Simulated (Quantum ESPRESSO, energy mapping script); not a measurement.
**NaFeO2: J from the energies of magnetic orders**

How strongly do the moments of NaFeO2 couple under PBE+U (3.38 eV), QE, GBRV? The plan is to run several orders and fit a Heisenberg model.

Program: Quantum ESPRESSO 7.5. Level of theory: PBE with U = 3.38 eV on Fe d, ortho-atomic projectors; plane waves, U on orthogonalised atomic orbitals unless named otherwise, collinear spin, no spin–orbit coupling. Results are calculated unless marked as measured.

The database entry behind the starting cell differs from later determinations by our own check (an axis about 1.0 % short against later determinations), so it need not match the best structure at ambient conditions.

### 1. Starting point

The structure is trigonal, space group R-3m (No. 166). The conventional cell has a = 3.019 Å, b = 3.019 Å, c = 15.934 Å, α = 90.00°, β = 90.00°, γ = 120.00°. Nearest to Na lie 6 O at 2.49 Å. Nearest to Fe lie 6 O at 1.95 Å. Nearest to O lie 3 Fe at 1.95 Å and 3 Na at 2.49 Å. Farther neighbours and most contacts between anions are not listed.

The U corrects the self-interaction that lets semilocal functionals spread d and f electrons too far. Its value here is typed, not computed. These runs use Quantum ESPRESSO.

### 2. Order 1: parallel, cell A of 8 atoms

Each cell gets its own parallel run on the same mesh, so that most of the mesh error cancels in the differences.

The potential files are GBRV's for PBE; pw.x takes the functional from them. The tables below number the atoms in the order of the source structure, while pw.in lists the atoms with a U first.

Input file pw.in:

```
&control
  calculation = 'scf'
  prefix = 'pw'
  outdir = './tmp/'
  pseudo_dir = './pseudo/'
  verbosity = 'low'
/
&system
  ibrav = 0
  nat = 8
  ntyp = 3
  ecutwfc = 45
  ecutrho = 360
  nbnd = 55
  occupations = 'smearing'
  smearing = 'fd'
  degauss = 0.00367493
  nspin = 2
  starting_magnetization(1) = 0.2500
/
&electrons
  conv_thr = 2.0e-08
  electron_maxstep = 120
  mixing_beta = 0.3
  mixing_mode = 'plain'
/
ATOMIC_SPECIES
  Fe 55.8450 Fe.upf
  Na 22.9898 Na.upf
  O 15.9990 O.upf
CELL_PARAMETERS angstrom
  -1.50936887 2.61430357 0.00000000
  -4.52810662 -2.61430357 0.00000000
  1.50936887 0.87143452 5.31135646
ATOMIC_POSITIONS crystal
  Fe 0.50000000 0.00000000 0.50000000
  Fe 0.00000000 0.50000000 0.50000000
  Na 0.50000000 0.50000000 0.00000000
  Na 0.00000000 0.00000000 0.00000000
  O 0.50000000 0.27800000 0.33400000
  O 0.00000000 0.77800000 0.33400000
  O 0.50000000 0.72200000 0.66600000
  O 0.00000000 0.22200000 0.66600000
K_POINTS automatic
  7 4 4 0 0 0
HUBBARD {ortho-atomic}
U Fe-3d 3.38
```

The run is started by

```console
$ OMP_NUM_THREADS=1 mpirun -n 4 pw.x -nk 4 -in pw.in > pw.out
```

The program printed:

```text
Program PWSCF v.7.5 starts
[...]
unit-cell volume          =     565.7355 (a.u.)^3
     number of atoms/cell      =            8
[...]
number of electrons       =        74.00
     number of Kohn-Sham states=           55
     kinetic-energy cutoff     =      45.0000  Ry
     charge density cutoff     =     360.0000  Ry
     scf convergence threshold =      2.0E-08
[...]
Exchange-correlation= SLA  PW   PBE  PBE
[...]
Hubbard projectors: ortho-atomic
     Hubbard parameters of DFT+U (Dudarev formulation) in eV:
[...]
atomic species   magnetization
[...]
4 Sym. Ops., with inversion, found
[...]
number of k points=    40  Fermi-Dirac smearing, width (Ry)=  0.0037
[...]
Number of occupied Hubbard levels =   10.0000
     Atomic wfc used for Hubbard projectors are orthogonalized
[...]
iteration #  1     ecut=    45.00 Ry     beta= 0.30
[...]
Number of occupied Hubbard levels =   10.7357
     total energy              =    -820.17845650 Ry
     estimated scf accuracy    <       2.12577756 Ry
     total magnetization       =    10.00 Bohr mag/cell
     absolute magnetization    =    10.00 Bohr mag/cell
     iteration #  2     ecut=    45.00 Ry     beta= 0.30
[...]
total energy              =    -820.47337672 Ry
     estimated scf accuracy    <       0.27316653 Ry
     total magnetization       =     9.93 Bohr mag/cell
     absolute magnetization    =     9.93 Bohr mag/cell
     iteration #  3     ecut=    45.00 Ry     beta= 0.30
[...]
total energy              =    -820.49770719 Ry
     estimated scf accuracy    <       0.07141718 Ry
     total magnetization       =    10.00 Bohr mag/cell
     absolute magnetization    =    10.00 Bohr mag/cell
     iteration #  4     ecut=    45.00 Ry     beta= 0.30
[...]
total energy              =    -820.50804357 Ry
     estimated scf accuracy    <       0.01916211 Ry
     total magnetization       =    10.00 Bohr mag/cell
     absolute magnetization    =    10.00 Bohr mag/cell
     iteration #  5     ecut=    45.00 Ry     beta= 0.30
[...]
total energy              =    -820.51015514 Ry
     estimated scf accuracy    <       0.00194179 Ry
     total magnetization       =    10.00 Bohr mag/cell
     absolute magnetization    =    10.00 Bohr mag/cell
     iteration #  6     ecut=    45.00 Ry     beta= 0.30
[...]
total energy              =    -820.51045563 Ry
     estimated scf accuracy    <       0.00048676 Ry
     total magnetization       =    10.00 Bohr mag/cell
     absolute magnetization    =    10.00 Bohr mag/cell
     iteration #  7     ecut=    45.00 Ry     beta= 0.30
[...]
total energy              =    -820.51057408 Ry
     estimated scf accuracy    <       0.00004265 Ry
     total magnetization       =    10.00 Bohr mag/cell
     absolute magnetization    =    10.00 Bohr mag/cell
     iteration #  8     ecut=    45.00 Ry     beta= 0.30
[...]
total energy              =    -820.51059418 Ry
     estimated scf accuracy    <       0.00000494 Ry
     total magnetization       =    10.00 Bohr mag/cell
     absolute magnetization    =    10.00 Bohr mag/cell
     iteration #  9     ecut=    45.00 Ry     beta= 0.30
[...]
total energy              =    -820.51059671 Ry
     estimated scf accuracy    <       0.00000145 Ry
     total magnetization       =    10.00 Bohr mag/cell
     absolute magnetization    =    10.00 Bohr mag/cell
     iteration # 10     ecut=    45.00 Ry     beta= 0.30
[...]
total energy              =    -820.51059748 Ry
     estimated scf accuracy    <       0.00000010 Ry
     total magnetization       =    10.00 Bohr mag/cell
     absolute magnetization    =    10.00 Bohr mag/cell
     iteration # 11     ecut=    45.00 Ry     beta= 0.30
[...]
total energy              =    -820.51059773 Ry
     estimated scf accuracy    <       0.00000003 Ry
     total magnetization       =    10.00 Bohr mag/cell
     absolute magnetization    =    10.00 Bohr mag/cell
     iteration # 12     ecut=    45.00 Ry     beta= 0.30
[...]
Magnetic moment per site  (integrated on atomic sphere of radius R)
     atom   1 (R=0.267)  charge= 12.9377  magn=  3.9018
     atom   2 (R=0.267)  charge= 12.9377  magn=  3.9018
     atom   3 (R=0.340)  charge=  8.0508  magn=  0.0093
     atom   4 (R=0.340)  charge=  8.0508  magn=  0.0093
     atom   5 (R=0.267)  charge=  5.4612  magn=  0.3093
     atom   6 (R=0.267)  charge=  5.4612  magn=  0.3093
     atom   7 (R=0.267)  charge=  5.4612  magn=  0.3093
     atom   8 (R=0.267)  charge=  5.4612  magn=  0.3093
     End of self-consistent calculation
     =================== HUBBARD OCCUPATIONS ===================
     ------------------------ ATOM    1 ------------------------
     Tr[ns(  1)] (up, down, total) =   4.97538  0.76291  5.73829
[...]
0.079 -0.000 -0.000 -0.000 -0.000
      -0.000  0.184 -0.000 -0.000 -0.095
      -0.000 -0.000  0.184 -0.095 -0.000
      -0.000 -0.000 -0.095  0.158 -0.000
      -0.000 -0.095 -0.000 -0.000  0.158
     Number of occupied Hubbard levels =   11.4766
 ------ SPIN UP ------------
          k = 0.0000 0.0000 0.0000 (  2881 PWs)   bands (ev):
   -81.5543 -81.5500 -47.6401 -47.6333 -47.4989 -47.4618 -47.4504 -47.4502
   -41.7619 -41.7404 -13.8485 -13.6846 -13.6689 -13.6221 -13.6221 -13.6160
    -9.9596  -8.4694  -8.3644  -7.6953   1.3827   1.6569   1.6569   1.8111
     2.3062   3.2402   3.5905   3.5907   4.0024   4.2235   4.2880   5.4895
     5.9407   6.4969   7.1263   7.4633   7.6981   7.6981   9.0886   9.8869
     9.9313   9.9313  12.2661  15.7707  16.7440  17.4572  18.7505  19.3399
    21.0340  23.1612  23.4067  25.0299  25.1021  25.1022  25.6678
          k = 0.0000 0.0000 0.1421 (  2860 PWs)   bands (ev):
   -81.5542 -81.5500 -47.6400 -47.6333 -47.4989 -47.4618 -47.4504 -47.4502
   -41.7619 -41.7403 -13.8491 -13.6942 -13.6690 -13.6221 -13.6221 -13.6157
    -9.9019  -8.4581  -8.3782  -7.7623   1.4196   1.6591   1.6591   1.9326
     2.3072   3.2187   3.5913   3.5915   4.0026   4.2108   4.3348   5.5394
[...]
20.8042  23.0413  23.5567  25.0097  25.0098  25.3635  25.8591
          k =-0.0000 0.0000-0.2842 (  2858 PWs)   bands (ev):
[...]
20.5116  23.0899  24.3336  24.9375  24.9375  25.5808  26.1248
          k =-0.1250-0.0722 0.0474 (  2866 PWs)   bands (ev):
[...]
20.9858  22.3654  23.7107  24.1360  24.2624  25.4673  25.8337
          k =-0.1250-0.0722 0.1895 (  2893 PWs)   bands (ev):
[...]
20.8002  22.7252  23.6582  24.2088  24.3368  25.3882  25.9923
          k =-0.1250-0.0722-0.2368 (  2875 PWs)   bands (ev):
[...]
20.6194  23.0584  23.4734  23.9043  24.7547  25.4872  26.1380
          k =-0.1250-0.0722-0.0947 (  2869 PWs)   bands (ev):
[...]
20.8098  22.5647  23.5507  23.5688  24.4373  25.6026  25.9646
          k = 0.2500 0.1443-0.0947 (  2878 PWs)   bands (ev):
[...]
21.5787  21.5787  22.4616  22.4616  25.5924  25.5924  25.9858
          k = 0.2500 0.1443 0.0474 (  2876 PWs)   bands (ev):
[...]
21.2407  21.4800  22.5184  23.1484  24.9011  25.4832  26.1106
          k = 0.2500 0.1443-0.3789 (  2880 PWs)   bands (ev):
[...]
21.3098  21.3098  23.5274  23.5274  24.0805  24.0805  26.4078
          k =-0.0714 0.1237 0.0000 (  2874 PWs)   bands (ev):
[...]
[... cut ...]
[...]
k = 0.1786 0.2681-0.0947 (  2880 PWs)   bands (ev):
[...]
k = 0.1786 0.2681 0.0474 (  2877 PWs)   bands (ev):
[...]
k = 0.1786 0.2681-0.3789 (  2872 PWs)   bands (ev):
[...]
k =-0.1429 0.2474 0.0000 (  2894 PWs)   bands (ev):
[...]
k =-0.1429 0.2474 0.1421 (  2901 PWs)   bands (ev):
[...]
k =-0.1429 0.2474-0.2842 (  2894 PWs)   bands (ev):
[...]
k =-0.2679 0.1753 0.0474 (  2886 PWs)   bands (ev):
[...]
k =-0.2679 0.1753 0.1895 (  2878 PWs)   bands (ev):
[...]
k =-0.2679 0.1753-0.2368 (  2896 PWs)   bands (ev):
[...]
k =-0.2679 0.1753-0.0947 (  2897 PWs)   bands (ev):
[...]
k = 0.1071 0.3918-0.0947 (  2878 PWs)   bands (ev):
[...]
k = 0.1071 0.3918 0.0474 (  2884 PWs)   bands (ev):
[...]
k = 0.1071 0.3918-0.3789 (  2874 PWs)   bands (ev):
[...]
k =-0.2143 0.3712 0.0000 (  2888 PWs)   bands (ev):
[...]
k =-0.2143 0.3712 0.1421 (  2895 PWs)   bands (ev):
[...]
k =-0.2143 0.3712-0.2842 (  2892 PWs)   bands (ev):
[...]
k =-0.3393 0.2990 0.0474 (  2895 PWs)   bands (ev):
[...]
k =-0.3393 0.2990 0.1895 (  2886 PWs)   bands (ev):
[...]
k =-0.3393 0.2990-0.2368 (  2886 PWs)   bands (ev):
[...]
21.6212  21.8883  23.2441  23.2579  24.2681  24.3515  25.6542
          k =-0.3393 0.2990-0.0947 (  2894 PWs)   bands (ev):
[...]
21.6275  21.9538  23.3227  23.4417  24.1621  24.5331  25.4402
          k = 0.0357 0.5155-0.0947 (  2890 PWs)   bands (ev):
[...]
21.7097  21.7097  23.9719  23.9719  24.8519  24.8519  25.9502
          k = 0.0357 0.5155 0.0474 (  2881 PWs)   bands (ev):
[...]
21.5741  21.6131  23.8991  23.9160  24.1337  24.4201  25.9787
          k = 0.0357 0.5155-0.3789 (  2900 PWs)   bands (ev):
[...]
-41.7340 -41.7340 -13.8317 -13.8317 -13.6624 -13.6624 -13.6097 -13.6097
    -7.8938  -7.8938  -7.5648  -7.5648   3.4996   3.4996   4.8153   4.8153
     5.9918   5.9918   6.5392   6.5392   6.8756   6.8756   7.7547   7.7547
    11.1028  11.1029  11.7969  11.7970  11.8335  11.8336  13.1284  13.1284
    13.6846  13.6846  15.9333  15.9333  18.1601  18.1601  20.4916  20.4916
    21.4953  21.4953  23.6983  23.6983  24.4833  24.4833  25.8401
     the Fermi energy is    10.4983 ev
!    total energy              =    -820.51059796 Ry
     estimated scf accuracy    <          7.1E-09 Ry
     smearing contrib. (-TS)   =      -0.00000022 Ry
     internal energy E=F+TS    =    -820.51059774 Ry
     The total energy is F=E-TS. E is the sum of the following terms:
     one-electron contribution =    -525.63762025 Ry
     hartree contribution      =     297.05574284 Ry
     xc contribution           =    -117.18032974 Ry
     ewald contribution        =    -474.90424148 Ry
     Hubbard energy            =       0.15585088 Ry
     total magnetization       =    10.00 Bohr mag/cell
     absolute magnetization    =    10.00 Bohr mag/cell
     convergence has been achieved in  12 iterations
=------------------------------------------------------------------------------=
   JOB DONE.
=------------------------------------------------------------------------------=
```

The job ended after 82 s (4 MPI ranks of Arm Neoverse V1, shared host; peak memory 0.71 GiB).

Spin moment in the sphere by atom:

```
atom  spin moment in the sphere (μB)
 Na1                            0.01
 Na2                            0.01
 Fe3                            3.90
 Fe4                            3.90
  O5                            0.31
  O6                            0.31
  O7                            0.31
  O8                            0.31
```

The run ends ferromagnetic.

### 3. Run 2 (compensated +−; cell A, 8 atoms)

This order reverses 4 of the 6 neighbours at 3.02 Å and 4 of the 6 neighbours at 5.59 Å, counted for an average magnetic atom.

pw.in, as its differences from that of step 2:

```diff
@@ -10,6 +10,6 @@
   nat = 8
-  ntyp = 3
+  ntyp = 4
   ecutwfc = 45
   ecutrho = 360
-  nbnd = 55
+  nbnd = 50
   occupations = 'smearing'
@@ -19,2 +19,3 @@
   starting_magnetization(1) = 0.2500
+  starting_magnetization(2) = -0.2500
 /
@@ -27,3 +28,4 @@
 ATOMIC_SPECIES
-  Fe 55.8450 Fe.upf
+  Fe1 55.8450 Fe.upf
+  Fe2 55.8450 Fe.upf
   Na 22.9898 Na.upf
@@ -35,4 +37,4 @@
 ATOMIC_POSITIONS crystal
-  Fe 0.50000000 0.00000000 0.50000000
-  Fe 0.00000000 0.50000000 0.50000000
+  Fe1 0.50000000 0.00000000 0.50000000
+  Fe2 0.00000000 0.50000000 0.50000000
   Na 0.50000000 0.50000000 0.00000000
@@ -46,2 +48,3 @@
 HUBBARD {ortho-atomic}
-U Fe-3d 3.38
+U Fe1-3d 3.38
+U Fe2-3d 3.38
```

The program printed:

```text
[banner, memory and clock lines left out]
Program PWSCF v.7.5 starts
[...]
unit-cell volume          =     565.7355 (a.u.)^3
     number of atoms/cell      =            8
[...]
number of electrons       =        74.00
     number of Kohn-Sham states=           50
     kinetic-energy cutoff     =      45.0000  Ry
     charge density cutoff     =     360.0000  Ry
     scf convergence threshold =      2.0E-08
[...]
Exchange-correlation= SLA  PW   PBE  PBE
[...]
Hubbard projectors: ortho-atomic
     Hubbard parameters of DFT+U (Dudarev formulation) in eV:
[...]
atomic species   magnetization
[...]
4 Sym. Ops., with inversion, found
[...]
number of k points=    40  Fermi-Dirac smearing, width (Ry)=  0.0037
[...]
Number of occupied Hubbard levels =   10.0000
     Atomic wfc used for Hubbard projectors are orthogonalized
[...]
iteration #  1     ecut=    45.00 Ry     beta= 0.30
[...]
Number of occupied Hubbard levels =   10.7853
     total energy              =    -820.19724749 Ry
     estimated scf accuracy    <       2.09036406 Ry
     total magnetization       =    -0.00 Bohr mag/cell
     absolute magnetization    =     9.29 Bohr mag/cell
     iteration #  2     ecut=    45.00 Ry     beta= 0.30
[...]
total energy              =    -820.48174361 Ry
     estimated scf accuracy    <       0.33505220 Ry
     total magnetization       =    -0.00 Bohr mag/cell
     absolute magnetization    =     8.29 Bohr mag/cell
     iteration #  3     ecut=    45.00 Ry     beta= 0.30
[...]
total energy              =    -820.51520220 Ry
     estimated scf accuracy    <       0.08043691 Ry
     total magnetization       =     0.00 Bohr mag/cell
     absolute magnetization    =     8.83 Bohr mag/cell
[...]
total energy              =    -820.52807584 Ry
[...]
iteration # 11     ecut=    45.00 Ry     beta= 0.30
[...]
total energy              =    -820.52807629 Ry
     estimated scf accuracy    <       0.00000005 Ry
     total magnetization       =     0.00 Bohr mag/cell
     absolute magnetization    =     8.86 Bohr mag/cell
     iteration # 12     ecut=    45.00 Ry     beta= 0.30
[...]
Magnetic moment per site  (integrated on atomic sphere of radius R)
     atom   1 (R=0.267)  charge= 12.9490  magn=  3.8299
     atom   2 (R=0.267)  charge= 12.9490  magn= -3.8299
     atom   3 (R=0.340)  charge=  8.0503  magn=  0.0099
[...]
-9.7078  -8.1310  -8.1053  -7.4549   1.9618   2.2261   2.5055   2.7401
[...]
21.2282  23.5392
          k = 0.0000 0.0000 0.1421 (  2860 PWs)   bands (ev):
[...]
21.1721  23.4844
          k =-0.0000 0.0000-0.2842 (  2858 PWs)   bands (ev):
[...]
21.1183  23.4947
          k =-0.1250-0.0722 0.0474 (  2866 PWs)   bands (ev):
[...]
k =-0.1250-0.0722 0.1895 (  2893 PWs)   bands (ev):
[...]
k =-0.1250-0.0722-0.2368 (  2875 PWs)   bands (ev):
[...]
k =-0.1250-0.0722-0.0947 (  2869 PWs)   bands (ev):
[...]
k = 0.2500 0.1443-0.0947 (  2878 PWs)   bands (ev):
[...]
k = 0.2500 0.1443 0.0474 (  2876 PWs)   bands (ev):
[...]
k = 0.2500 0.1443-0.3789 (  2880 PWs)   bands (ev):
[...]
k =-0.0714 0.1237 0.0000 (  2874 PWs)   bands (ev):
[...]
[... cut ...]
[...]
k =-0.1964 0.0515-0.2368 (  2888 PWs)   bands (ev):
[...]
k =-0.1964 0.0515-0.0947 (  2870 PWs)   bands (ev):
[...]
k = 0.1786 0.2681-0.0947 (  2880 PWs)   bands (ev):
[...]
k = 0.1786 0.2681 0.0474 (  2877 PWs)   bands (ev):
[...]
k =-0.1429 0.2474 0.0000 (  2894 PWs)   bands (ev):
[...]
k =-0.1429 0.2474 0.1421 (  2901 PWs)   bands (ev):
[...]
k = 0.1071 0.3918 0.0474 (  2884 PWs)   bands (ev):
[...]
k =-0.3393 0.2990 0.0474 (  2895 PWs)   bands (ev):
[...]
k =-0.3393 0.2990 0.1895 (  2886 PWs)   bands (ev):
[...]
k =-0.3393 0.2990-0.2368 (  2886 PWs)   bands (ev):
[...]
k =-0.3393 0.2990-0.0947 (  2894 PWs)   bands (ev):
[...]
k = 0.0357 0.5155-0.0947 (  2890 PWs)   bands (ev):
[...]
k = 0.0357 0.5155 0.0474 (  2881 PWs)   bands (ev):
[...]
21.0964  21.3271
          k = 0.0357 0.5155-0.3789 (  2900 PWs)   bands (ev):
[...]
7.1096   7.3951   7.4998   8.7966   9.5351  11.4290  11.7789  11.9965
    13.1415  13.4848  15.7064  15.7739  17.8297  18.0485  19.6756  20.1866
    21.2073  21.2707
     the Fermi energy is    10.5741 ev
!    total energy              =    -820.52807653 Ry
     estimated scf accuracy    <       0.00000002 Ry
     smearing contrib. (-TS)   =      -0.00000002 Ry
     internal energy E=F+TS    =    -820.52807651 Ry
     The total energy is F=E-TS. E is the sum of the following terms:
     one-electron contribution =    -525.86895913 Ry
     hartree contribution      =     297.19997846 Ry
     xc contribution           =    -117.12561239 Ry
     ewald contribution        =    -474.90424148 Ry
     Hubbard energy            =       0.17075802 Ry
     total magnetization       =    -0.00 Bohr mag/cell
     absolute magnetization    =     8.86 Bohr mag/cell
     convergence has been achieved in  12 iterations
```

It took 74 s on 4 MPI ranks; peak memory 0.86 GiB; 4.9 min of CPU time.

Spin moment in the sphere by atom:

```
atom  spin moment in the sphere (μB)
 Na1                            0.01
 Na2                           -0.01
 Fe3                            3.83
 Fe4                           -3.83
  O5                           -0.09
  O6                            0.09
  O7                           -0.09
  O8                            0.09
```

The run ends antiferromagnetic, 118.91 meV a magnetic atom below the parallel order of its cell.

### 4. Order 3: parallel, cell B of 8 atoms

The parallel order again, as the reference for this cell.

This run holds the same structure in another cell (α 108.2 → 99.0°, β 90.0 → 105.7°).

Input file pw.in:

```
&control
  calculation = 'scf'
  prefix = 'pw'
  outdir = './tmp/'
  pseudo_dir = './pseudo/'
  verbosity = 'low'
/
&system
  ibrav = 0
  nat = 8
  ntyp = 3
  ecutwfc = 45
  ecutrho = 360
  nbnd = 55
  occupations = 'smearing'
  smearing = 'fd'
  degauss = 0.00367493
  nspin = 2
  starting_magnetization(1) = 0.2500
/
&electrons
  conv_thr = 2.0e-08
  electron_maxstep = 120
  mixing_beta = 0.3
  mixing_mode = 'plain'
/
ATOMIC_SPECIES
  Fe 55.8450 Fe.upf
  Na 22.9898 Na.upf
  O 15.9990 O.upf
CELL_PARAMETERS angstrom
  -3.01873774 0.00000000 0.00000000
  0.00000000 5.22860715 0.00000000
  1.50936887 -0.87143452 -5.31135646
ATOMIC_POSITIONS crystal
  Fe 0.25000000 0.75000000 0.50000000
  Fe 0.75000000 0.25000000 0.50000000
  Na 0.00000000 0.00000000 0.00000000
  Na 0.50000000 0.50000000 0.00000000
  O 0.83300000 0.61100000 0.66600000
  O 0.33300000 0.11100000 0.66600000
  O 0.66700000 0.88900000 0.33400000
  O 0.16700000 0.38900000 0.33400000
K_POINTS automatic
  7 4 7 0 0 0
HUBBARD {ortho-atomic}
U Fe-3d 3.38
```

The program printed:

```text
[banner, memory and clock lines left out]
Program PWSCF v.7.5 starts
[...]
unit-cell volume          =     565.7355 (a.u.)^3
     number of atoms/cell      =            8
[...]
number of electrons       =        74.00
     number of Kohn-Sham states=           55
     kinetic-energy cutoff     =      45.0000  Ry
     charge density cutoff     =     360.0000  Ry
[...]
The total energy is F=E-TS. E is the sum of the following terms:
     one-electron contribution =    -525.63718572 Ry
     hartree contribution      =     297.05525206 Ry
     xc contribution           =    -117.18027258 Ry
     ewald contribution        =    -474.90424145 Ry
     Hubbard energy            =       0.15585140 Ry
     total magnetization       =    10.00 Bohr mag/cell
     absolute magnetization    =    10.00 Bohr mag/cell
     convergence has been achieved in  12 iterations
[key lines of the parts left out:]
!    total energy              =    -820.51059651 Ry
the Fermi energy is    10.4984 ev
```

It took 2 min on 4 MPI ranks; peak memory 0.96 GiB; 7.9 min of CPU time.

The run ends ferromagnetic. For each magnetic atom its energy differs from the parallel run of the first cell by 0.01 meV, an error that one common reference would have brought in.

[end of part 1 of 2]

[Logs and program files are shortened in this print: banners, set-up blocks, solver, clock and traceback lines can be left out without a mark of their own.]

[Logs are printed without paths, hosts, clocks, repeated set-up lines and the standing remarks that a program may print on its own settings, such as how far it seeks lower states.]

[Hosts, paths, dates, database ids (printed as entryN), source tags and the programs' standing remarks are cut or masked in the printed files.]

[Where a cell is said to come from a database of computed structures, the database is the Materials Project.]
